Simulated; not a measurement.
# From LDA to G0W0: Si3N4 (I-43d), part 2 of 2

How far does one-shot GW move the LDA gap of Si3N4 (I-43d)?

LDA, then G0W0 on it, plane waves, PAW. Known limits of the many-body steps: finite bands, screening cutoff and k mesh; no spin-orbit coupling in G0W0.

So far. Step 2 (Bands along the symmetry lines): Over mesh and path the gap is 3.918 eV, from k = (0.000, 0.333, 0.333) to k = (0.150, -0.150, 0.150). The least direct gap found is 4.095 eV, at k = (0.000, 0.000, 0.200). On the 6×6×6 mesh alone the same run gives 3.930 eV, so that mesh misses an edge of LDA: 3.930 − 3.918 = +0.012 eV. The pressure in this cell is -8 GPa; the cell is kept.

In doubt: masses and optical values from hybrid runs of this build are listed as unsure (in some of the runs), which bears on the screening that GW takes from such a start.

## (3) The quasiparticle correction

G0W0 replaces the xc potential by a self-energy built once from the orbitals of the start. Levels are corrected in the window of bands that the input names, at points of the mesh.

This step: G0W0 on LDA, plane waves, PAW.

File input.yaml:

```yaml
crystal:
  lattice:
    - [-3.23735, 3.23735, 3.23735]
    - [3.23735, -3.23735, 3.23735]
    - [3.23735, 3.23735, -3.23735]
  atoms:
    - { symbol: Si, position: [0.25, 0.125, 0.875] }
    - { symbol: Si, position: [0.875, 0.25, 0.125] }
    - { symbol: Si, position: [0.75, 0.375, 0.625] }
    - { symbol: Si, position: [0.625, 0.75, 0.375] }
    - { symbol: Si, position: [0.125, 0.875, 0.25] }
    - { symbol: Si, position: [0.375, 0.625, 0.75] }
    - { symbol: "N", position: [0.5628, 0.5628, 0.5628] }
    - { symbol: "N", position: [0.4372, 0.5, 0.0] }
    - { symbol: "N", position: [0.5, 0.0, 0.9372] }
    - { symbol: "N", position: [0.0, 0.4372, 0.5] }
    - { symbol: "N", position: [0.9372, 0.5, 0.0] }
    - { symbol: "N", position: [0.0628, 0.0628, 0.0628] }
    - { symbol: "N", position: [0.0, 0.9372, 0.5] }
    - { symbol: "N", position: [0.5, 0.0, 0.4372] }
kpoints:
  mp_grid: { grid: [4, 4, 4] }
hamiltonian:
  xc: lda
scf:
  occupations: { method: fixed }
gw:
  n_empty_bands: 623
  ecut_chi: 160.0
  qp_bands: [v4, c4]
  qp_kpoints: band_edges
  screening: { model: contour_deformation }
```

On the command line:

```sh
$ dft run input.yaml --threads 3 --pin off --max-ram 92160MiB --backend cuda --events-out ev --progress --plain --runs-dir out --devices 1 --max-vram 13GiB
```

Numbers of over 12 decimals in the logs are rounded to 6 here.

Log:

```text
GPUs: using 1 of 1 available (devices: 1).
[...]
GPU FFT provider: cuFFT
GPU libraries: cuBLAS 13.8.2, cuFFT 12.4.0, cuSOLVER 12.3.4
Crystal: 14 atoms, lattice volume = 135.715 Å³
Basis set: ecut = 420 eV, 2659 PW (Γ)
Bands: 46, of which v1, the nominal top of the filled ones, is band 32 counted from 1 (31 counted from 0)
Symmetry: 24 space group operations
[...]
k-points: 8 of 64 (time reversal used)
[...]
GPU buffer pool allocated for 64000 grid points (all kernels)
[...]
SCF iter   1: F=—  HF=-6659.554731 eV  |F-HF|=—  |Δ(HF+E_count)|=         —  Δρ=1.10e-2  dr2=1.65e-1  ethr=1.77e-3  ⟨swp⟩=5.0  Hψ=1510  notcnv=0  defer=86
[...]
SCF iter   6: F=-6659.503748 eV  HF=-6659.503748 eV  |F-HF|=4.11e-10  |Δ(HF+E_count)|=   5.71e-8  Δρ=2.80e-6  dr2=9.27e-9  ethr=1.56e-10  ⟨swp⟩=11.8  Hψ=1571  notcnv=0
SCF 1 converged in 6 iterations: F = -6659.503748 eV  dr2 = 9.27e-9
[...]
NSCF: frozen V_eff on 8 k-points
the band table was solved once the SCF had ended and its energy, with any forces and stress, was formed, with the checks that follow a solve (1515 applications of the Hamiltonian). They found nothing against the state; the energy, forces and stress were not computed again (output.eigenvalues in the input reference)
[...]
G₀W₀ screening: q 1/8
[... further progress lines ...]
SCF converged after 6 iterations
Free energy (F): -6659.503748 eV
[...]
Internal energy: -6659.503748 eV  (E = F + TS)
E sigma→0 (E₀):  -6659.503748 eV
Fermi energy:    9.041826 eV
[...]
--- Band table (eV; the first three rows and the last of 8) ---
  k-point 0: bands = [... 28 lower, 8.8931, 8.8931, 8.8931, 8.9929, 13.5130, 13.5130, 13.6164, 13.6164, ... 10 higher]
  k-point 1: bands = [... 28 lower, 8.1478, 8.4885, 8.9627, 8.9731, 13.1138, 13.2519, 14.0578, 14.4502, ... 10 higher]
  k-point 2: bands = [... 28 lower, 7.7580, 7.7580, 9.0418, 9.0418, 13.8603, 13.8603, 14.8968, 14.8968, ... 10 higher]
  k-point 7: bands = [... 28 lower, 7.1239, 7.1239, 7.8367, 7.8367, 14.2965, 14.2965, 14.2965, 14.2965, ... 10 higher]
--- G₀W₀: contour deformation, 6 samples at zero and on the imaginary axis and 2 off it, 64 q-points, 623 empty bands' worth ---
  eigenvalues of the whole cell's RPA ε∞ on this k-mesh (on a slab, of 1 + 4πα/V) = 4.5323, 4.5323, 4.5323; static W/v taken at q = 0 is 0.220638
  bands read: the sum over 655 bands ends inside a degenerate multiplet in 5 slots, whose members it reads at an even weight; the widest, k=7: bands 653 to 658 (counted from 1) at 3/6 each
  gw.qp_kpoints: band_edges: 8 of 8 stored k-points solved, in 1 pass; an edge of the gap read off the rows below is read off those points alone
    ik  band        ε_KS         Σx   Σc(E_QP)       V_xc       Z   E_QP_lin       E_QP  E_QP is
     0    29      8.8931   -21.6220     3.0894   -17.7865  0.7848     8.1423     8.1470  root
     0    30      8.8931   -21.6220     3.0894   -17.7865  0.7848     8.1423     8.1470  root
     0    31      8.8931   -21.6220     3.0894   -17.7865  0.7848     8.1423     8.1470  root
     0    32      8.9929   -21.7001     3.1714   -17.7628  0.7845     8.2221     8.2271  root
     0    33     13.5130    -6.8946    -4.5260   -12.3737  0.8299    14.4724    14.4662  root
     0    34     13.5130    -6.8946    -4.5260   -12.3737  0.8299    14.4724    14.4662  root
     0    35     13.6164    -8.8396    -4.5321   -14.3851  0.8211    14.6369    14.6299  root
     0    36     13.6164    -8.8396    -4.5321   -14.3851  0.8211    14.6369    14.6299  root
     1    29      8.1478   -21.2201     3.2069   -17.1982  0.7821     7.3266     7.3328  root
     1    30      8.4885   -21.2739     3.1438   -17.3412  0.7848     7.6942     7.6997  root
     1    31      8.9627   -21.6811     3.0947   -17.8432  0.7849     8.2149     8.2195  root
     1    32      8.9731   -21.7144     3.1237   -17.8408  0.7846     8.2185     8.2232  root
     1    33     13.1138    -7.5696    -4.4820   -12.9931  0.8292    14.0610    14.0553  root
     1    34     13.2519    -7.1763    -4.4718   -12.5814  0.8300    14.1909    14.1852  root
     1    35     14.0578    -8.5173    -4.6714   -14.2242  0.8213    15.1009    15.0932  root
     1    36     14.4502    -8.7348    -4.7133   -14.5222  0.8173    15.5330    15.5243  root
     2    29      7.7580   -21.1501     3.2123   -17.1083  0.7835     6.9220     6.9285  root
     2    30      7.7580   -21.1501     3.2123   -17.1083  0.7835     6.9220     6.9285  root
     2    31      9.0418   -21.8039     3.1208   -17.9399  0.7847     8.2940     8.2986  root
     2    32      9.0418   -21.8039     3.1208   -17.9399  0.7847     8.2940     8.2986  root
     2    33     13.8603    -7.3798    -4.5740   -12.9274  0.8251    14.8406    14.8339  root
     2    34     13.8603    -7.3798    -4.5740   -12.9274  0.8251    14.8406    14.8339  root
     2    35     14.8968    -8.9986    -4.8668   -14.9516  0.8149    15.9924    15.9831  root
     2    36     14.8968    -8.9986    -4.8668   -14.9516  0.8149    15.9924    15.9831  root
     3    29      7.5776   -21.0410     3.2672   -16.9263  0.7819     6.7230     6.7301  root
     3    30      8.3372   -21.2263     3.1758   -17.2482  0.7840     7.5291     7.5349  root
     3    31      8.5980   -21.4629     3.1494   -17.5362  0.7842     7.8154     7.8207  root
     3    32      9.0400   -21.7939     3.1185   -17.9324  0.7848     8.2924     8.2970  root
     3    33     13.6897    -7.1328    -4.5660   -12.6581  0.8278    14.6554    14.6490  root
     3    34     13.8069    -7.5629    -4.6091   -13.1519  0.8250    14.7937    14.7869  root
     3    35     14.9522    -8.5005    -4.8608   -14.4664  0.8167    16.0669    16.0572  root
     3    36     15.1959    -8.7037    -4.8810   -14.6864  0.8127    16.3079    16.2976  root
     4    29      8.4958   -21.3786     3.1662   -17.4238  0.7841     7.7017     7.7073  root
     4    30      8.4958   -21.3786     3.1662   -17.4238  0.7841     7.7017     7.7073  root
     4    31      8.4958   -21.3786     3.1662   -17.4238  0.7841     7.7017     7.7073  root
     4    32      8.4958   -21.3786     3.1662   -17.4238  0.7841     7.7017     7.7073  root
     4    33     14.6517    -7.1119    -4.7781   -12.9089  0.8199    15.6791    15.6706  root
     4    34     14.6517    -7.1119    -4.7781   -12.9089  0.8199    15.6791    15.6706  root
     4    35     15.5097    -7.9057    -4.9743   -13.9948  0.8191    16.6351    16.6245  root
     4    36     15.5097    -7.9057    -4.9743   -13.9948  0.8191    16.6351    16.6245  root
[...]
6    33     13.6593    -7.0217    -4.5713   -12.5371  0.8283    14.6096    14.6034  root
     6    34     13.6593    -7.0217    -4.5713   -12.5371  0.8283    14.6096    14.6034  root
     6    35     14.8499    -7.7330    -4.8017   -13.5655  0.8180    15.8893    15.8807  root
     6    36     14.8499    -7.7330    -4.8017   -13.5655  0.8180    15.8893    15.8807  root
     7    29      7.1239   -20.9833     3.4170   -16.6816  0.7781     6.2305     6.2392  root
     7    30      7.1239   -20.9833     3.4170   -16.6816  0.7781     6.2305     6.2392  root
     7    31      7.8367   -21.1205     3.3708   -16.8913  0.7792     6.9708     6.9783  root
     7    32      7.8367   -21.1205     3.3708   -16.8913  0.7792     6.9708     6.9783  root
     7    33     14.2965    -6.8548    -4.7311   -12.5598  0.8257    15.2775    15.2704  root
     7    34     14.2965    -6.8548    -4.7311   -12.5598  0.8257    15.2775    15.2704  root
     7    35     14.2965    -6.8548    -4.7311   -12.5598  0.8257    15.2775    15.2704  root
     7    36     14.2965    -6.8548    -4.7311   -12.5598  0.8257    15.2775    15.2704  root
```

Elapsed: 41 s, on 1 × NVIDIA H100 80GB HBM3 (shared by 6 runs) with 3 threads of AMD EPYC 7R13 (Zen 3), shared host; peak memory 2 GiB; 60 s of CPU time.

This step gave:

```yaml
bands_summed: 655
rpa_eps_infinity_on_this_mesh_eigenvalues: 4.532, 4.532, 4.532
plane_waves_in_the_screening_matrix: 627
q_points_in_the_mesh: 64
g0w0_gap_over_the_corrected_points: 5.598 eV
k_of_the_valence_top: 0, 0, -0.5
k_of_the_conduction_bottom: 0.25, 0.25, -0.25
starting_gap_on_the_mesh: 3.949 eV
z_at_the_valence_top: 0.7847
z_at_the_conduction_bottom: 0.8332
least_direct_g0w0_gap_over_the_corrected_points: 5.832 eV
```

Over all 8 irreducible mesh points the G0W0 gap is 5.598 eV, from k = (0.000, 0.000, -0.500) to k = (0.250, 0.250, -0.250). The LDA gap of this run on the mesh is 3.949 eV. The two states that bound the G0W0 gap lie that far apart at the start, so the correction of the gap is 5.598 − 3.949 = +1.649 eV. The start of this run differs from the step before in mesh (6×6×6 and 4×4×4).

Labels follow the order of the start: v1 is the top filled band, c1 the lowest empty one; levels that stay degenerate share a row, the window can cut a multiplet, doubted levels are not marked in this list, bands outside the window were not corrected, and the list may be a part of the corrected levels. The levels before and after the correction (eV, zero at the valence-band top of each column):

```csv
,conduction bottom,valence top
Kohn-Sham,3.95,0.00
G0W0,5.60,0.00
```

```csv
,level,occupation,energy (eV)
Kohn-Sham,(0 0 -0.5) v3,2,-1.284
Kohn-Sham,(0 0 -0.5) v2-v1,2,0.000
Kohn-Sham,(0 0 -0.5) c1-c2,0,4.819
Kohn-Sham,(0 0 -0.5) c3,0,5.855
Kohn-Sham,(0.25 0.25 -0.25) v3,2,-0.839
Kohn-Sham,(0.25 0.25 -0.25) v2-v1,2,-0.410
Kohn-Sham,(0.25 0.25 -0.25) c1,0,3.949
Kohn-Sham,(0.25 0.25 -0.25) c2,0,4.219
Kohn-Sham,(0.25 0.25 -0.25) c3,0,5.583
G0W0,(0 0 -0.5) v3,2,-1.370
G0W0,(0 0 -0.5) v2-v1,2,0.000
G0W0,(0 0 -0.5) c1-c2,0,6.535
G0W0,(0 0 -0.5) c3,0,7.684
G0W0,(0.25 0.25 -0.25) v3,2,-0.911
G0W0,(0.25 0.25 -0.25) v2-v1,2,-0.438
G0W0,(0.25 0.25 -0.25) c1,0,5.598
G0W0,(0.25 0.25 -0.25) c2,0,5.905
G0W0,(0.25 0.25 -0.25) c3,0,7.391
```

The parts of the quasiparticle energy for the two states that bound the G0W0 gap, in eV on the run's own scale (QP = start + Σx + Σc − Vxc, with Σc at the quasiparticle energy):

```csv
edge,k,band,start,Σx,Σc,Vxc,Z,QP
valence top,"(0.000, 0.000, -0.500)",31,9.042,−21.804,3.121,−17.940,0.785,8.299
conduction bottom,"(0.250, 0.250, -0.250)",33,12.990,−6.771,−4.453,−12.131,0.833,13.896
```

## (4) The runs together

Each gap is the least one over the points named; times are wall times on shared hosts, not benchmarks. A G0W0 time includes the run's own self-consistent start. Rows marked * are further runs, not shown as steps, whose inputs differ from the G0W0 step on the same start in the columns given; solver thresholds can differ too.

```csv
level,mesh,"files, cutoff","bands summed, screening",points,gap (eV),valence top,conduction bottom,least direct gap (eV),time
LDA,6×6×6,"soft_2 PAW, 420 eV",-,mesh and path,3.918,"(0.000, 0.333, 0.333)","(0.150, -0.150, 0.150)",4.095,13 s
G0W0@LDA*,4×4×4,"soft_2 PAW, 420 eV","134, 48 eV",all 8 irreducible mesh points,5.299,"(0.000, 0.000, -0.500)","(0.250, 0.250, -0.250)",5.551,13 s
G0W0@LDA*,4×4×4,"soft_2 PAW, 420 eV","321, 96 eV",all 8 irreducible mesh points,5.416,"(0.000, 0.000, -0.500)","(0.250, 0.250, -0.250)",5.674,22 s
G0W0@LDA,4×4×4,"soft_2 PAW, 420 eV","655, 160 eV",all 8 irreducible mesh points,5.598,"(0.000, 0.000, -0.500)","(0.250, 0.250, -0.250)",5.832,41 s
G0W0@LDA*,2×2×2,"soft_2 PAW, 420 eV","321, 96 eV",all 3 irreducible mesh points,5.980,"(0.000, 0.000, -0.500)",Γ,6.063,9.3 s
G0W0@LDA*,4×4×4,"soft_2 PAW, 420 eV","321, 96 eV, plasmon pole",all 8 irreducible mesh points,5.391,"(0.000, 0.000, -0.500)","(0.250, 0.250, -0.250)",5.652,29 s
```

## (5) Outcome

| Property | Result |
| --- | --- |
| LDA gap over mesh and path | 3.918 eV, from k = (0.000, 0.333, 0.333) to k = (0.150, -0.150, 0.150) |
| G0W0@LDA gap over all 8 irreducible mesh points | 5.598 eV, from k = (0.000, 0.000, -0.500) to k = (0.250, 0.250, -0.250) |
| GW settings | 4×4×4 mesh, 623 empty bands, screening to 160 eV |
| known limits | finite bands, screening cutoff and k mesh; no spin-orbit coupling in G0W0 |

**Reading.** Over all 8 irreducible mesh points the G0W0 gap is 5.598 eV, from k = (0.000, 0.000, -0.500) to k = (0.250, 0.250, -0.250). The LDA gap of this run on the mesh is 3.949 eV. The two states that bound the G0W0 gap lie that far apart at the start, so the correction of the gap is 5.598 − 3.949 = +1.649 eV. The valence state moves by 8.299 − 9.042 = −0.743 eV and the conduction state by 13.896 − 12.990 = +0.906 eV, on the run's own scale; with 134 bands the edge states move by +0.049 and +1.399 eV, so the split between the edges depends on the bands and cutoff. Over mesh and path, LDA puts the valence top at k = (0.000, 0.333, 0.333) and conduction bottom at k = (0.150, -0.150, 0.150), where no G0W0 correction was computed. The G0W0 gap over the whole zone is therefore not known from this run; at its settings it can only be equal to or under the 5.598 eV found, and no correction is carried over from another point. For the start itself the gap is 3.918 eV over mesh and path and 3.949 eV on the mesh of the G0W0 run, in runs that differ in mesh (6×6×6 and 4×4×4). From 134 bands and 48 eV to 655 bands and 160 eV the gap moves by 5.598 − 5.299 = +0.299 eV (rung by rung 5.299, 5.416, 5.598 eV); bands and screening cutoff rise together, so their parts are not told apart. A line in one over the bands through the two highest rungs gives 5.598 + (5.598 − 5.416) × 321 / (655 − 321) = 5.773 eV, and through the pair below 5.416 + (5.416 − 5.299) × 134 / (321 − 134) = 5.500 eV. The two differ by 0.273 eV, not under the 0.030 eV asked, so the law does not hold well over these rungs and the limit is not known. With the 2×2×2 mesh in place of the 4×4×4 mesh and all else as in the G0W0@LDA row with 321 bands, the gap differs by 5.980 − 5.416 = +0.564 eV, and that of the start by 4.461 − 3.949 = +0.512 eV; an edge lies at another k point, so this need not be the shift of one pair of states. With the plasmon pole model in place of the contour deformation model and all else as in the G0W0@LDA row with 321 bands, the gap differs by 5.391 − 5.416 = −0.025 eV. G0W0 on other starts in this series, not shown as steps and not all at these settings: 6.005 eV on HSE06 (4×4×4, soft_2 PAW, 321 bands, 96 eV) and 6.202 eV on PBE0 (4×4×4, soft_2 PAW, 321 bands, 96 eV). The G0W0 runs are scalar-relativistic. G0W0@LDA runs of this series with other atomic data on the same mesh, not shown as steps, give 5.415 eV (hard PAW, 870 eV, 321 bands, screening to 96 eV; the table's row with the same empty bands and screening cutoff has 5.416 eV); where bands and cutoffs differ too, the part of the files is not isolated.

[Paths, hosts, dates, memory and timing lines, banners, echoed tables and standing remarks are left out of the program output.]

[Logs are printed without paths, hosts, clocks, repeated set-up lines and the standing remarks that a program may print on its own settings, such as how far it seeks lower states.]

[Runs of the session that timed out or met a known fault of the program may be left out.]

[Cells called generated may have been cut or substituted from an entry of the Crystallography Open Database or the Materials Project.]

[Hosts, paths, dates, database ids (printed as entryN), source tags and the programs' standing remarks are cut or masked in the printed files.]

[Where an RPA ε∞ is given, it is that of the G0W0 mesh and is not shown converged in it. Names of k-points follow the symmetry that the program found, which can be lower than the space group named. Band edges on a path are those of the sampled points; other points can move an edge, and change direct to indirect where valleys lie close.]

[Hybrid gaps are those of their k-mesh and are not shown converged in it.]
